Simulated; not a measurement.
# Collinear magnetic orders of MnSe in P4/nmm, not its usual structure, part 2 of 2

Aim: find out whether MnSe in P4/nmm, not its usual structure carries moments, and which collinear order costs least.

Plane-wave spin-polarised DFT; first run at PBEsol with U = 4 eV on Mn d; each input names its own settings.

So far, largest site moment (μB): step 2 (start 1: ferro ++) 3.72; step 3 (antiferromagnetic, start moments [4.5, -4.5, 0.0, 0.0] μB …) 3.79.

## 4. Run 3 (antiferro q=(1/2,1/2,1/2) +−+−)

Level of this step: PBEsol with U = 4 eV on Mn d; plane-wave spin-polarised DFT, collinear, default PAW files, self-consistent single point.

Wavevectors q are in fractions of the reciprocal vectors of the first cell as typed.

The cell is doubled to 8 atoms to hold this order.

Contents of input.yaml:

```yaml
crystal:
  lattice:
    - [7.226578, 0.0, 0.0]
    - [3.613289, 3.613289, 0.0]
    - [3.613289, 0.0, 6.246356]
  atoms:
    - { symbol: Mn, position: [0.0, 0.0, 0.0], spin: 4.5 }
    - { symbol: Mn, position: [0.5, 0.0, 0.0], spin: -4.5 }
    - { symbol: Mn, position: [0.0, 0.5, 0.0], spin: 4.5 }
    - { symbol: Mn, position: [0.5, 0.5, 0.0], spin: -4.5 }
    - { symbol: Se, position: [0.8748415, 0.0, 0.750317] }
    - { symbol: Se, position: [0.3748415, 0.0, 0.750317] }
    - { symbol: Se, position: [0.6251585, 0.5, 0.249683] }
    - { symbol: Se, position: [0.1251585, 0.5, 0.249683] }
magnetization:
  spin_polarized: true
kpoints:
  mp_grid: { grid: [7, 7, 7] }
hamiltonian:
  xc: pbesol
  hubbard: { sites: [{ species: Mn, l: d, u_eff: 4.0 }] }
scf:
  occupations: { method: fermi_dirac, width: 0.02 }
  lower_state_search: "off"
checkpoint:
  write: ground.run
  compress: false
  write_wavefunctions: false
  write_every: 100000
```

On the command line:

```sh
> dft run input.yaml --threads 2 --pin off --max-ram 5120MiB --backend cpu --events-out ev --progress --plain --runs-dir out
```

Numbers of over 12 decimals in the logs are rounded to 6 here.

Log:

```text
[...]
Crystal: 8 atoms, lattice volume = 163.103 Å³
Basis set: ecut = 420 eV, 3109 PW (Γ)
Bands: 86, of which v1, the nominal top of the filled ones, is band 62 counted from 1 (61 counted from 0)
Symmetry: 8 space group operations
[...]
k-points: 64 of 343
[...]
Starting moments: Σ|m| = 18 μB on 4 of 8 sites
[...]
Per-site moments (μB) at R_I (Å): [(3.839652, 0.984514), (-3.839652, 0.984514), (3.839652, 0.984514), (-3.839652, 0.984514), (4.4182536230408794e-16, 0.984514), (-4.475887407405093e-16, 0.984514), (3.253113868685223e-17, 0.984514), (-2.176536709124778e-17, 0.984514)]
Free energy (F): -37165.450355 eV
[...]
Internal energy: -37165.450355 eV  (E = F + TS)
E sigma→0 (E₀):  -37165.450355 eV
Fermi energy:    10.041835 eV
[...]
Occupation matrices written to <dir>
[key lines of the parts left out:]
SCF converged after 14 iterations
Magnetization: 0.0000 μB (62.0000 up, 62.0000 down)
```

It took 62 s on 2 threads of Arm Neoverse V2, shared host; peak memory 1.5 GiB; 1.9 min of CPU time.

Site moment by atom:

```csv
atom,site moment (μB)
Mn1,3.84
Mn2,-3.84
Mn3,3.84
Mn4,-3.84
Se5,0.00
Se6,0.00
Se7,0.00
Se8,0.00
```

The run ends antiferromagnetic, with moments up to 3.84 μB, 262 meV an atom below the first run in free energy.

## 5. Run 4 (antiferro q=(0,0,1/2) +−−+)

A self-consistent run from these starting moments shows which magnetic state they lead to.

This order needs a doubled cell of 8 atoms.

This run holds the same structure in another cell (a 7.227 → 3.613 Å, b 5.110 → 3.613 Å, c 7.216 → 12.493 Å, α 69.3 → 90.0°, β 60.0 → 90.0°, γ 45.0 → 90.0°).

input.yaml, the sections that differ from step 4:

```yaml
crystal:
  lattice:
    - [3.613289, 0.0, 0.0]
    - [0.0, 3.613289, 0.0]
    - [0.0, 0.0, 12.492712]
  atoms:
    - { symbol: Mn, position: [0.0, 0.0, 0.0], spin: 4.5 }
    - { symbol: Mn, position: [0.0, 0.0, 0.5], spin: -4.5 }
    - { symbol: Mn, position: [0.5, 0.5, 0.0], spin: -4.5 }
    - { symbol: Mn, position: [0.5, 0.5, 0.5], spin: 4.5 }
    - { symbol: Se, position: [0.5, 0.0, 0.3751585] }
    - { symbol: Se, position: [0.5, 0.0, 0.8751585] }
    - { symbol: Se, position: [0.0, 0.5, 0.1248415] }
    - { symbol: Se, position: [0.0, 0.5, 0.6248415] }
kpoints:
  mp_grid: { grid: [8, 8, 3] }
# magnetization, hamiltonian, scf, checkpoint: as in step 4
```

Log:

```text
[...]
Crystal: 8 atoms, lattice volume = 163.103 Å³
Basis set: ecut = 420 eV, 3177 PW (Γ)
Bands: 86, of which v1, the nominal top of the filled ones, is band 62 counted from 1 (61 counted from 0)
Symmetry: 16 space group operations
[...]
k-points: 30 of 192
[...]
Starting moments: Σ|m| = 18 μB on 4 of 8 sites
[...]
Per-site moments (μB) at R_I (Å): [(3.792288, 0.984514), (-3.792288, 0.984514), (-3.792288, 0.984514), (3.792288, 0.984514), (-8.420412762170123e-17, 0.984514), (1.933143590849087e-16, 0.984514), (1.826553229464402e-16, 0.984514), (-2.1570750146036866e-16, 0.984514)]
Free energy (F): -37166.261424 eV
[...]
Internal energy: -37166.261424 eV  (E = F + TS)
E sigma→0 (E₀):  -37166.261424 eV
Fermi energy:    10.435372 eV
[...]
Occupation matrices written to <dir>
[key lines of the parts left out:]
SCF converged after 15 iterations
Magnetization: 0.0000 μB (62.0000 up, 62.0000 down)
```

Run time: 29 s. Hardware: 2 threads; peak memory 0.93 GiB.

The run ends antiferromagnetic, with moments up to 3.79 μB, 363 meV an atom below the first run in free energy.

## 6. Ranking

Lowest of the starts tried; no proof of the ground state. Ranking, by row:

```csv
typed order,final state,order kept,energy over the lowest (meV an atom),energy (meV a magnetic atom),largest moment (μB),net moment (μB a cell),atoms
antiferro +-,antiferromagnetic,yes,0,0,3.792,0,4
"antiferro q=(0,0,1/2) +--+",antiferromagnetic,yes,0.695,1.391,3.792,0,8
"antiferro q=(1/2,1/2,1/2) +-+-",antiferromagnetic,yes,102.1,204.2,3.84,0,8
ferro ++,ferromagnetic,yes,364.1,728.2,3.716,8.343,4
```

## 7. Check by the couplings

Couplings from a run on the lowest state (constrained moments), for some of the shells:

```csv
pair,distance (Å),mean J (meV),range within the shell (meV)
Mn–Mn,2.55,-76.0,0
Mn–Mn,3.61,-32.1,0
Mn–Mn,5.11,0.251,0
Mn–Mn,5.71,-1.43,0
Mn–Mn,6.25,-0.265,0
Mn–Mn,6.75,-0.282,0
Mn–Mn,7.22,-0.0994,0
Mn–Mn,7.23,0.676,0
```

With E = −Σ J e·e over ordered pairs, summed pair by pair out to 11.43 Å, the orders cost (meV a magnetic atom):

```csv
typed order,self-consistent,from the couplings
antiferro +-,0.0,0.0
"antiferro q=(0,0,1/2) +--+",1.4,1.5
"antiferro q=(1/2,1/2,1/2) +-+-",204.2,55.5
ferro ++,728.2,632.6
```

## 8. Summary of results

| Quantity | Value |
| --- | --- |
| lowest state found | antiferromagnetic (typed antiferro +−) |
| largest site moment in that state | 3.79 μB |
| net moment a cell in that state | 0 μB |
| next state | antiferromagnetic, 1.39 meV a magnetic atom higher |

What this shows: Of the runs that finished, the antiferromagnetic state from the start «antiferro +−» lies lowest, with moments up to 3.79 μB, 1.4 meV a magnetic atom below the next, another antiferromagnetic state. The two lowest states lie so close that the mesh, the functional or spin–orbit coupling could swap them. The moments on Mn change by no more than 4 % between the orders, so they keep their size. The couplings rank the orders as the self-consistent runs do; the largest miss is 149 meV, on an order at 204 meV.

What this leaves open: The k meshes of the cells are not all equivalent, which blurs small differences. Only free energies at a smearing of 0.02 eV are compared; with states at the Fermi level the differences shift at zero width. Only the starts of this study were tried, which is no proof of the ground state: further patterns and wavevectors are not in the ranking. The cell is a computed entry of a database, at its computed volume; whether it is the phase that this substance takes at low temperature was not checked, so the results belong to this structure alone. The program's own search for lower states was off in the run that this rests on.

[Logs and program files are shortened in this print: banners, set-up blocks, solver, clock and traceback lines can be left out without a mark of their own.]

[Logs are printed without paths, hosts, clocks, repeated set-up lines and the standing remarks that a program may print on its own settings, such as how far it seeks lower states.]

[Hosts, paths, dates, database ids (printed as entryN), source tags and the programs' standing remarks are cut or masked in the printed files.]

[Where a cell is said to come from a database of computed structures, the database is the Materials Project.]
